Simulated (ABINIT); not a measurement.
# Barium (Im-3m): electron-phonon coupling, part 2 of 5

How strong is the electron-phonon coupling in Barium (Im-3m)?

ABINIT 10.8.3; DFT LDA, scalar-relativistic, plane waves, PseudoDojo norm-conserving pseudopotentials.

So far. Step 3 (Relaxation): The volume changes by -13.9 % in this run and stands -13.9 % from the first cell. The relaxed cell has a = 4.769 Å (conventional setting).

The database entry behind the starting cell differs from later determinations by our own check (0.1 to 0.3 % short, probably kX units), so it need not match the best structure at ambient conditions.

## (5) Linear response at Γ

At q = 0 one unit cell holds all displacements. The response is solved for single atoms along the cell's directions, and symmetry skips those that follow from others. The crystal is treated as a metal, which screens a static field, so no field response is asked.

Contents of dfpt_gamma.abi:

```

# common to the responses
getwfk_filepath "gso_WFK"
kptopt 2
nqpt 1
qpt 0.0 0.0 0.0
asr 0
chneut 0

# displacements
rfphon 1
rfatpol 1 1
rfdir 1 1 1
tolvrs 1.0d-10
prtwf 0
prtpot 1

# basis, mesh and filling
ecut 21.5
ngkpt 8 8 8
nshiftk 1
shiftk 0.0 0.0 0.0
istwfk *1
occopt 7
tsmear 0.01
nband 11
nstep 100
diemac 1000000.0
prtebands 0
prtgsr 0

# cell and atoms
acell 3*1.0 Angstrom
rprim 
    -2.384610702 2.384610702 2.384610702
    2.384610702 -2.384610702 2.384610702
    2.384610702 2.384610702 -2.384610702
ntypat 1
znucl 56
natom 1
typat 1
xred 
    0.0 0.0 0.0
pp_dirpath "./pseudo"
pseudos "Ba.upf"
```

Command:

```console
$ OMP_NUM_THREADS=1 mpirun -n 4 abinit dfpt_gamma.abi > dfpt_gamma.log
```

Numbers of over 12 decimals in the logs are rounded to 6 here.

dfpt_gamma.abo, the main output file:

```text
[banners, grids, parts of the stress and lines that vanish by symmetry left out]
- input  file    -> dfpt_gamma.abi
- output file    -> dfpt_gamma.abo
- root for input  files -> dfpt_gammai
- root for output files -> dfpt_gammao

 Symmetries : space group Im -3 m (#229); Bravais cI (body-center cubic)
================================================================================
 Values of the parameters that define the memory need of the present run (RF).
     intxc =       0      iscf =       7    lmnmax =       6     lnmax =       6
     mgfft =      36  mpssoang =       3    mqgrid =    3001     natom =       1
  nloc_mem =       1    nspden =       1   nspinor =       1    nsppol =       1
      nsym =      48    n1xccc =    2501    ntypat =       1    occopt =       7
   xclevel =       1
-    mband =          11        mffmem =           1         mkmem =          65
-   mkqmem =          65        mk1mem =          65           mpw =        1764
      nfft =       46656          nkpt =         260
- my_mband =          11
================================================================================
================================================================================

--------------------------------------------------------------------------------
------------- Echo of variables that govern the present computation ------------
--------------------------------------------------------------------------------
-
- outvars: echo of selected default values
-   iomode0 =  0 , fftalg0 =312 , wfoptalg0 =  0
-
- outvars: echo of global parameters not present in the input file
-  max_nthreads =    1
-
 -outvars: echo values of preprocessed input variables --------
            acell      1.8897261259E+00  1.8897261259E+00  1.8897261259E+00 Bohr
              amu      1.37327000E+02
              asr           0
           chneut           0
             ecut      2.15000000E+01 Hartree
-          fftalg         312
           istwfk        1    0    0    0    1    0    0    0    0    0
                         0    0    0    0    0    0    0    0    0    0
                         0    0    0    0    0    0    0    0    0    1
                         0    0    0    1    0    0    0    0    0    0
                         0    0    0    0    0    0    0    0    0    0
                       outvar_i_n : Printing only first  50 k-points.
              ixc       -1012
              kpt      0.00000000E+00  0.00000000E+00  0.00000000E+00
                       1.25000000E-01  0.00000000E+00  0.00000000E+00
                       2.50000000E-01  0.00000000E+00  0.00000000E+00
                       3.75000000E-01  0.00000000E+00  0.00000000E+00
                       [...]
                       outvar_i_n : Printing only first  50 k-points.
           kptopt           2
         kptrlatt        8    0    0      0    8    0      0    0    8
          kptrlen      6.24405860E+01
P           mkmem          65
P          mkqmem          65
P          mk1mem          65
            natom           1
            nband          11
           nbdbuf           2
            ngfft          36      36      36
             nkpt         260
             nqpt           1
            nstep         100
             nsym          48
           ntypat           1
              occ      2.000000  2.000000  2.000000  2.000000  2.000000  0.000000
                       0.000000  0.000000  0.000000  0.000000  0.000000
                       2.000000  2.000000  2.000000  2.000000  2.000000  0.000000
                       0.000000  0.000000  0.000000  0.000000  0.000000
                       [...]
                       prtocc : prtvol=0, do not print more k-points.
           occopt           7
        optdriver           1
        prtebands           0
           prtgsr           0
           prtpot           1
            prtwf           0
           rfphon           1
            rprim     -2.3846107020E+00  2.3846107020E+00  2.3846107020E+00
                       2.3846107020E+00 -2.3846107020E+00  2.3846107020E+00
                       2.3846107020E+00  2.3846107020E+00 -2.3846107020E+00
          spgroup         229
           symrel      1  0  0   0  1  0   0  0  1      -1  0  0   0 -1  0   0  0 -1
                      -1 -1 -1   0  0  1   0  1  0       1  1  1   0  0 -1   0 -1  0
                       0  1  0   1  0  0  -1 -1 -1       0 -1  0  -1  0  0   1  1  1
                       0  0  1  -1 -1 -1   1  0  0       0  0 -1   1  1  1  -1  0  0
                       [...]
           tolvrs      1.00000000E-10
            typat      1
              wtk        0.00195    0.00391    0.00391    0.00391    0.00195    0.00391
                         0.00391    0.00391    0.00391    0.00391    0.00391    0.00391
                         0.00391    0.00391    0.00391    0.00391    0.00391    0.00391
                         0.00391    0.00391    0.00391    0.00391    0.00391    0.00391
                       [...]
                       outvars : Printing only first  50 k-points.
            znucl       56.00000

================================================================================

 chkinp: Checking input parameters for consistency.

================================================================================
== DATASET  1 ==================================================================
-   mpi_nproc: 4, omp_nthreads: 1 (-1 if OMP is not activated)

--- !DatasetInfo
iteration_state: {dtset: 1, }
dimensions: {natom: 1, nkpt: 260, mband: 11, nsppol: 1, nspinor: 1, nspden: 1, mpw: 1764, }
cutoff_energies: {ecut:  21.5, pawecutdg:  -1.0, }
electrons: {nelect:   1.00000000E+01, charge:   0.00000000E+00, occopt:   7.00000000E+00, tsmear:   1.00000000E-02, }
meta: {optdriver: 1, rfphon: 1, }
...

 mkfilename: getwfk from: gso_WFK

 Real(R)+Recip(G) space primitive vectors, cartesian coordinates (Bohr,Bohr^-1):
 R(1)= -4.5062611  4.5062611  4.5062611  G(1)=  0.0000000  0.1109567  0.1109567
 R(2)=  4.5062611 -4.5062611  4.5062611  G(2)=  0.1109567  0.0000000  0.1109567
 R(3)=  4.5062611  4.5062611 -4.5062611  G(3)=  0.1109567  0.1109567  0.0000000
 Unit cell volume ucvol=  3.6602358E+02 bohr^3
 Angles (23,13,12)=  1.09471221E+02  1.09471221E+02  1.09471221E+02 degrees
 setup1 : take into account q-point for computing boxcut.

 getcut: wavevector=  0.0000  0.0000  0.0000  ngfft=  36  36  36
         ecut(hartree)=     21.500   => boxcut(ratio)=   2.20974

 getcut : COMMENT -
  Note that boxcut > 2.2 ; recall that boxcut=Gcut(box)/Gcut(sphere) = 2
  is sufficient for exact treatment of convolution.
  Such a large boxcut is a waste : you could raise ecut
  e.g. ecut=   26.245859 Hartrees makes boxcut=2

--- Pseudopotential description ------------------------------------------------
- pspini: atom type   1  psp file is ./pseudo/Ba.upf

   2.59517216E+02                                ecore*ucvol(ha*bohr**3)
--------------------------------------------------------------------------------

 ==>  initialize data related to q vector <==

 The list of irreducible perturbations for this q vector is:
    1)    idir= 1    ipert=   1

================================================================================

 The perturbation idir=   2  ipert=   1 is
 symmetric of a previously calculated perturbation.
 So, its SCF calculation is not needed.

 The perturbation idir=   3  ipert=   1 is
 symmetric of a previously calculated perturbation.
 So, its SCF calculation is not needed.

--------------------------------------------------------------------------------
 Perturbation wavevector (in red.coord.)   0.000000  0.000000  0.000000
 Perturbation : displacement of atom   1   along direction   1
 Found     6 symmetries that leave the perturbation invariant.
 symkpt : the number of k-points, thanks to the symmetries,
 is reduced to    65 .

--------------------------------------------------------------------------------

--------------------------------------------------------------------------------

 dfpt_looppert : total number of electrons, from k and k+q
  fully or partially occupied states are    1.000000E+01 and    1.000000E+01.
 Initialisation of the first-order wave-functions :
  ireadwf=   0

--- !BeginCycle
iteration_state: {dtset: 1, }
solver: {iscf: 7, nstep: 100, nline: 4, wfoptalg: 0, }
tolerances: {tolvrs: 1.00E-10, }
...

     iter   2DEtotal(Ha)        deltaE(Ha) residm    vres2
-ETOT  1  0.160396     -7.695E+02 1.742E+00 4.000E+01
 ETOT  2  1.30010229025856E-03 -1.591E-01 2.845E-02 3.605E+00
 ETOT  3 -4.01712753443917E-04 -1.702E-03 3.582E-04 9.536E-02
 ETOT  4 -4.16828521167645E-04 -1.512E-05 5.947E-04 1.919E-03
 ETOT  5 -4.17231368885496E-04 -4.028E-07 4.395E-05 8.231E-05
 ETOT  6 -4.17259811399617E-04 -2.844E-08 6.320E-05 4.797E-07
 ETOT  7 -4.17259938046755E-04 -1.266E-10 6.041E-06 1.462E-09
 ETOT  8 -4.17259930088676E-04  7.958E-12 9.915E-06 3.632E-11

 At SCF step    8       vres2   =  3.63E-11 < tolvrs=  1.00E-10 =>converged.
================================================================================

 ----iterations are completed or convergence reached----

 Mean square residual over all n,k,spin=   24.830E-09; max=  99.151E-07

 Thirteen components of 2nd-order total energy (hartree) are
 1,2,3: 0th-order hamiltonian combined with 1st-order wavefunctions
     kin0=   5.19715360E+02 eigvalue=   6.70547127E+01  local=  -3.89407100E+02
 4,5,6: 1st-order hamiltonian combined with 1st and 0th-order wfs
 loc psp =  -6.43183360E+02  Hartree=   1.96217510E+02     xc=  -5.78098413E+01
 note that "loc psp" includes a xc core correction that could be resolved
 7,8,9: eventually, occupation + non-local contributions
    edocc=   1.10270434E+02     enl0=   3.23604084E+02   enl1=  -8.96106955E+02
 1-9 gives the relaxation energy (to be shifted if some occ is /=2.0)
   erelax=  -7.69645156E+02
 10,11,12 Non-relaxation  contributions : frozen-wavefunctions and Ewald
 fr.local=   3.29419951E+02 fr.nonlo=   4.48052987E+02  Ewald=   0.00000000E+00
 13,14 Frozen wf xc core corrections (1) and (2)
 frxc 1  =  -8.09015532E+01  frxc 2 =   7.30733544E+01
 Resulting in :
 2DEtotal=   -0.4172599301E-03 Ha. Also 2DEtotal=   -0.113542211226E-01 eV
    (2DErelax=   -7.6964515563E+02 Ha. 2DEnonrelax=    7.6964473837E+02 Ha)
    (  non-var. 2DEtotal :   -4.1876237486E-04 Ha)

================================================================================

 ---- first-order wavefunction calculations are completed ----

 ==> Compute Derivative Database <==

  2nd-order matrix (non-cartesian coordinates, masses not included,
   asr not included )
     j1       j2             matrix element
  dir pert dir pert     real part     imaginary part

   1    1   1    1        -0.0004187629         0.0000000000
   1    1   2    1         0.0001395876         0.0000000000
   1    1   3    1         0.0001395876         0.0000000000
   1    1   2    3         0.0000000000         0.0000000000
   1    1   3    3         0.0000000000         0.0000000000

   2    1   1    1         0.0001395876         0.0000000000
   2    1   2    1        -0.0004187629         0.0000000000
   2    1   3    1         0.0001395876         0.0000000000
   2    1   1    3         0.0000000000         0.0000000000
   2    1   3    3         0.0000000000         0.0000000000

   3    1   1    1         0.0001395876         0.0000000000
   3    1   2    1         0.0001395876         0.0000000000
   3    1   3    1        -0.0004187629         0.0000000000
   3    1   1    3         0.0000000000         0.0000000000
   3    1   2    3         0.0000000000         0.0000000000

   1    3   2    1         0.0000000000         0.0000000000
   1    3   3    1         0.0000000000         0.0000000000

   2    3   1    1         0.0000000000         0.0000000000
   2    3   3    1         0.0000000000         0.0000000000

   3    3   1    1         0.0000000000         0.0000000000
   3    3   2    1         0.0000000000         0.0000000000

  Dynamical matrix, in cartesian coordinates,
   if specified in the inputs, asr has been imposed
     j1       j2             matrix element
  dir pert dir pert     real part    imaginary part

   1    1   1    1        -0.0000068741         0.0000000000
   1    1   2    1         0.0000000000         0.0000000000
   1    1   3    1         0.0000000000         0.0000000000

   2    1   1    1         0.0000000000         0.0000000000
   2    1   2    1        -0.0000068741         0.0000000000
   2    1   3    1         0.0000000000         0.0000000000

   3    1   1    1        -0.0000000000         0.0000000000
   3    1   2    1        -0.0000000000         0.0000000000
   3    1   3    1        -0.0000068741         0.0000000000

  Phonon wavevector (reduced coordinates) :  0.00000  0.00000  0.00000
 Phonon energies in Hartree :
  -5.240215E-06 -5.240214E-06 -5.240214E-06
 Phonon frequencies in cm-1    :
- -1.150094E+00 -1.150094E+00 -1.150094E+00

== END DATASET(S) ==============================================================
================================================================================

 -outvars: echo values of variables after computation
            acell      1.8897261259E+00  1.8897261259E+00  1.8897261259E+00 Bohr
           etotal     -4.1725993009E-04
            fcart      0.0000000000E+00  0.0000000000E+00  0.0000000000E+00
           strten      0.0000000000E+00  0.0000000000E+00  0.0000000000E+00
================================================================================
```

Run time: 8.6 s. Hardware: 4 MPI ranks of Intel Xeon Platinum 8559C (Emerald Rapids), shared host.

With one atom there are acoustic modes alone, which should vanish; they come out at 1.15 cm⁻¹ in size, the error that the sum rule removes later.

## (6) Phonons on a q mesh

Linear response treats each wavevector of the 4×4×4 mesh in the unit cell; the first-order potentials are kept for the electron-phonon matrix elements.

Contents of dfpt_q.abi:

```
ndtset 7

# wavevectors
qpt1 0.25 0.0 0.0
qpt2 0.5 0.0 0.0
qpt3 0.25 0.25 0.0
qpt4 0.25 0.25 0.25
qpt5 -0.25 0.25 0.25
qpt6 0.5 0.5 0.25
qpt7 0.5 0.5 0.5

# displacements
getwfk_filepath "gso_WFK"
getwfq_filepath "gso_WFK"
kptopt 3
nqpt 1
rfphon 1
rfatpol 1 1
rfdir 1 1 1
tolvrs 1.0d-10
prtwf 0
prtpot 1

# basis, mesh and filling
ecut 21.5
ngkpt 8 8 8
nshiftk 1
shiftk 0.0 0.0 0.0
istwfk *1
occopt 7
tsmear 0.01
nband 11
nstep 100
diemac 1000000.0
prtebands 0
prtgsr 0

# cell and atoms
acell 3*1.0 Angstrom
rprim 
    -2.384610702 2.384610702 2.384610702
    2.384610702 -2.384610702 2.384610702
    2.384610702 2.384610702 -2.384610702
ntypat 1
znucl 56
natom 1
typat 1
xred 
    0.0 0.0 0.0
pp_dirpath "./pseudo"
pseudos "Ba.upf"
```

Command:

```console
$ OMP_NUM_THREADS=1 mpirun -n 4 abinit dfpt_q.abi > dfpt_q.log
```

dfpt_q.abo, the main output file:

```text
[banners, grids, parts of the stress and lines that vanish by symmetry left out]
- input  file    -> dfpt_q.abi
- output file    -> dfpt_q.abo
- root for input  files -> dfpt_qi
[...]
DATASET    1 : space group Im -3 m (#229); Bravais cI (body-center cubic)
[...]
nfft =       46656          nkpt =         512
[...]
DATASET    2 : space group Im -3 m (#229); Bravais cI (body-center cubic)
[...]
nfft =       46656          nkpt =         512
[...]
DATASET    3 : space group Im -3 m (#229); Bravais cI (body-center cubic)
[...]
nfft =       46656          nkpt =         512
[...]
DATASET    4 : space group Im -3 m (#229); Bravais cI (body-center cubic)
[...]
nfft =       46656          nkpt =         512
[...]
DATASET    5 : space group Im -3 m (#229); Bravais cI (body-center cubic)
[...]
nfft =       46656          nkpt =         512
[...]
DATASET    6 : space group Im -3 m (#229); Bravais cI (body-center cubic)
[...]
nfft =       46656          nkpt =         512
[...]
DATASET    7 : space group Im -3 m (#229); Bravais cI (body-center cubic)
[...]
nfft =       46656          nkpt =         512
[...]
== DATASET  1 ==================================================================
[...]
cutoff_energies: {ecut:  21.5, pawecutdg:  -1.0, }
[...]
Perturbation : displacement of atom   1   along direction   1
[...]
-ETOT  1   28.331405138613     -8.754E+02 1.736E+00 7.290E+05
 ETOT  2   7.431278     -2.090E+01 6.414E-02 1.760E+05
 ETOT  3  0.781413     -6.650E+00 1.230E-03 8.742E+00
 ETOT  4  0.779922     -1.490E-03 5.730E-04 3.887E+00
 ETOT  5  0.779699     -2.235E-04 1.320E-06 9.426E-02
[...]
At SCF step   11       vres2   =  7.95E-11 < tolvrs=  1.00E-10 =>converged.
[...]
Perturbation : displacement of atom   1   along direction   2
[...]
-ETOT  1  0.367012     -7.746E+02 1.757E+00 3.790E+01
[...]
At SCF step   10       vres2   =  1.58E-11 < tolvrs=  1.00E-10 =>converged.
[...]
Phonon wavevector (reduced coordinates) :  0.25000  0.00000  0.00000
 Phonon energies in Hartree :
[...]
Phonon frequencies in cm-1    :
-  1.789832E+01  3.687673E+01  5.490636E+01
[...]
== DATASET  2 ==================================================================
[...]
cutoff_energies: {ecut:  21.5, pawecutdg:  -1.0, }
[...]
Perturbation : displacement of atom   1   along direction   1
[...]
-ETOT  1   6.414067     -8.919E+02 1.746E+00 3.144E+04
[...]
At SCF step   10       vres2   =  1.24E-11 < tolvrs=  1.00E-10 =>converged.
[...]
Perturbation : displacement of atom   1   along direction   2
[...]
-ETOT  1  0.562615     -7.799E+02 1.732E+00 4.623E+01
[...]
At SCF step    9       vres2   =  1.64E-11 < tolvrs=  1.00E-10 =>converged.
[...]
Phonon wavevector (reduced coordinates) :  0.50000  0.00000  0.00000
 Phonon energies in Hartree :
[...]
Phonon frequencies in cm-1    :
-  2.343802E+01  5.237364E+01  8.316972E+01
[...]
== DATASET  3 ==================================================================
[...]
cutoff_energies: {ecut:  21.5, pawecutdg:  -1.0, }
[...]
Perturbation : displacement of atom   1   along direction   1
[...]
-ETOT  1   3.632511     -8.313E+02 1.743E+00 2.122E+04
[...]
Perturbation : displacement of atom   1   along direction   3
[...]
-ETOT  1  0.624214     -7.799E+02 1.732E+00 1.265E+02
[...]
Phonon wavevector (reduced coordinates) :  0.25000  0.25000  0.00000
 Phonon energies in Hartree :
[...]
Phonon frequencies in cm-1    :
-  3.643328E+01  5.681850E+01  7.382621E+01
[...]
== DATASET  4 ==================================================================
[...]
cutoff_energies: {ecut:  21.5, pawecutdg:  -1.0, }
[...]
Perturbation : displacement of atom   1   along direction   1
[...]
-ETOT  1   2.269793     -8.371E+02 1.737E+00 4.428E+03
[...]
Phonon wavevector (reduced coordinates) :  0.25000  0.25000  0.25000
 Phonon energies in Hartree :
[...]
Phonon frequencies in cm-1    :
-  6.191729E+01  6.191729E+01  6.191729E+01
[...]
== DATASET  5 ==================================================================
[...]
cutoff_energies: {ecut:  21.5, pawecutdg:  -1.0, }
[...]
Perturbation : displacement of atom   1   along direction   1
[...]
-ETOT  1   8.304886     -8.311E+02 1.739E+00 9.815E+04
[...]
Phonon wavevector (reduced coordinates) : -0.25000  0.25000  0.25000
 Phonon energies in Hartree :
[...]
Phonon frequencies in cm-1    :
-  5.136136E+01  5.234635E+01  5.234635E+01
[...]
== DATASET  6 ==================================================================
[...]
cutoff_energies: {ecut:  21.5, pawecutdg:  -1.0, }
[...]
Perturbation : displacement of atom   1   along direction   1
[...]
-ETOT  1   3.134582     -8.622E+02 1.742E+00 7.399E+03
[...]
Perturbation : displacement of atom   1   along direction   3
[...]
-ETOT  1   1.663017     -8.117E+02 1.744E+00 3.614E+03
[...]
At SCF step   10       vres2   =  9.49E-12 < tolvrs=  1.00E-10 =>converged.
[...]
Phonon wavevector (reduced coordinates) :  0.50000  0.50000  0.25000
 Phonon energies in Hartree :
[...]
Phonon frequencies in cm-1    :
-  4.688528E+01  6.361935E+01  7.800552E+01
[...]
== DATASET  7 ==================================================================
[...]
cutoff_energies: {ecut:  21.5, pawecutdg:  -1.0, }
[...]
Perturbation : displacement of atom   1   along direction   1
[...]
-ETOT  1   1.993527     -8.374E+02 1.731E+00 3.147E+02
[...]
ETOT  8   1.793244     -1.796E-11 3.197E-13 2.231E-10
 ETOT  9   1.793244      9.209E-12 7.504E-15 5.512E-12
 At SCF step    9       vres2   =  5.51E-12 < tolvrs=  1.00E-10 =>converged.
[...]
Phonon wavevector (reduced coordinates) :  0.50000  0.50000  0.50000
 Phonon energies in Hartree :
[...]
Phonon frequencies in cm-1    :
-  7.526085E+01  7.526085E+01  7.526085E+01
[...]
fcart7     0.0000000000E+00  0.0000000000E+00  0.0000000000E+00
       
================================================================================
```

Wall time 11 min (4 MPI ranks).

This step gave:

| Property | Result |
| --- | --- |
| lowest mode on the q mesh (acoustic ones at the zone centre apart) | 17.9 cm⁻¹ |

Frequencies (cm⁻¹) before the sum rule at the irreducible wavevectors but Γ, which is solved apart; negative means imaginary. Frequencies by wavevector:

| q (fractions) | star | mode 1 | mode 2 | mode 3 |
| --- | --- | --- | --- | --- |
| 0.25 0 0 | 12 | 17.9 | 36.88 | 54.91 |
| 0.5 0 0 | 6 | 23.44 | 52.37 | 83.17 |
| 0.25 0.25 0 | 24 | 36.43 | 56.82 | 73.83 |
| 0.25 0.25 0.25 | 2 | 61.92 | 61.92 | 61.92 |
| -0.25 0.25 0.25 | 6 | 51.36 | 52.35 | 52.35 |
| 0.5 0.5 0.25 | 12 | 46.89 | 63.62 | 78.01 |
| 0.5 0.5 0.5 | 1 | 75.26 | 75.26 | 75.26 |

(Part 2 of 5 ends here.)

[Host names and launcher messages were left out of these logs when they were recorded.]

[Logs are printed without paths, hosts, clocks, repeated set-up lines and the standing remarks that a program may print on its own settings, such as how far it seeks lower states.]

[Hosts, paths, dates, database ids (printed as entryN), source tags and the programs' standing remarks are cut or masked in the printed files.]
